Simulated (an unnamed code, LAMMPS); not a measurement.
# Gap against volume in glassy 85GeO2-15Li2O (mol %) (78 atoms)

Density of this cell: 4.03 g/cm³. The cell holds 78 atoms: 22 Ge, 8 Li and 48 O. Cell: a = 9.806 Å, b = 10.002 Å, c = 10.177 Å, α = 88.9°, β = 90.7°, γ = 90.4°. The starting structure: 78 atoms (22 Ge, 8 Li, 48 O) placed at random at 3.6 g/cm³, melted at 4000 K for 10 ps at fixed volume with the Morse and Coulomb pair potential with partial charges (Pedone, Malavasi, Menziani, Cormack and Segre, J. Phys. Chem. B 110, 11780 (2006)). Quenched from 4000 K to 300 K at 100 K/ps and fixed volume, held 10 ps at zero pressure.

Calculated with the unnamed code: Kohn-Sham DFT, PBEsol, PAW (set soft_2), plane waves; cutoff 420 eV, Γ point, fixed occupations. The relaxed cell was scaled evenly and the atoms were relaxed at each volume. The gap is that between the highest filled and the lowest empty Kohn-Sham level on the run's k-points.

```
volume (Å³/atom)  gap (eV)
          11.514               2.039
          12.026                   ?
          12.410               2.039
          12.793               2.029
          13.177               1.978
          13.561               1.929
```

Task: Fit a straight line in ln V to the rows given and interpolate to the withheld row.

**Working.**

A volume deformation potential makes the spacing linear in u = ln(V/V0), with V0 = 12.793 Å³ the relaxed volume; v is the spacing.

```
u = ln(V/V0)  v (eV)
   -0.105360  2.0386
  -0.0304597  2.0394
           0  2.0291
   0.0295582  1.9784
   0.0582687  1.9288
```

With n = 5: mean u = -0.00959865, mean v = 2.00286, Σ(u − ū)² = 0.015837, Σ(u − ū)(v − v̄) = -0.0099170. Slope b = -0.0099170 / 0.015837 = -0.62619; intercept a = v̄ − b ū = 1.9968.

At the withheld volume u = -0.06188, and v = a + b u.

Prediction at 12.026: 2.036 eV. The run gave 2.031 eV, so the fit is high by 0.0043 eV (0.21 % of the value).

The rows follow a line only loosely (correlation 0.83 in size over all rows, under the 0.97 asked here), so the slope of -0.63 eV is a mean trend and no deformation potential. Among the rows given, the largest miss of the fit is at 12.793, by 0.032 eV (29 % of the range of the table).

Limits: The table spans 16 % in volume, wide for a linear law. Semilocal functionals tend to put gaps under measured ones. Only the Γ point is sampled. Defect or tail levels can set the spacing of a disordered cell.

Wall times in the study that this comes from, which may hold more runs than are used here (unnamed code, PBEsol, Li4Ge11O24, 78 atoms, k-mesh 1×1×1, cutoff 420 eV), all on 4 threads of Intel Xeon Platinum 8488C (Sapphire Rapids), shared host:

| run | runs | wall time |
| --- | --- | --- |
| SCF and DOS | 1 | 11 s |
| relaxation of atoms | 5 | 40 s to 1.9 min each |

[Logs are printed without paths, hosts, clocks, repeated set-up lines and the standing remarks that a program may print on its own settings, such as how far it seeks lower states.]

[Hosts, paths, dates, database ids (printed as entryN), source tags and the programs' standing remarks are cut or masked in the printed files.]
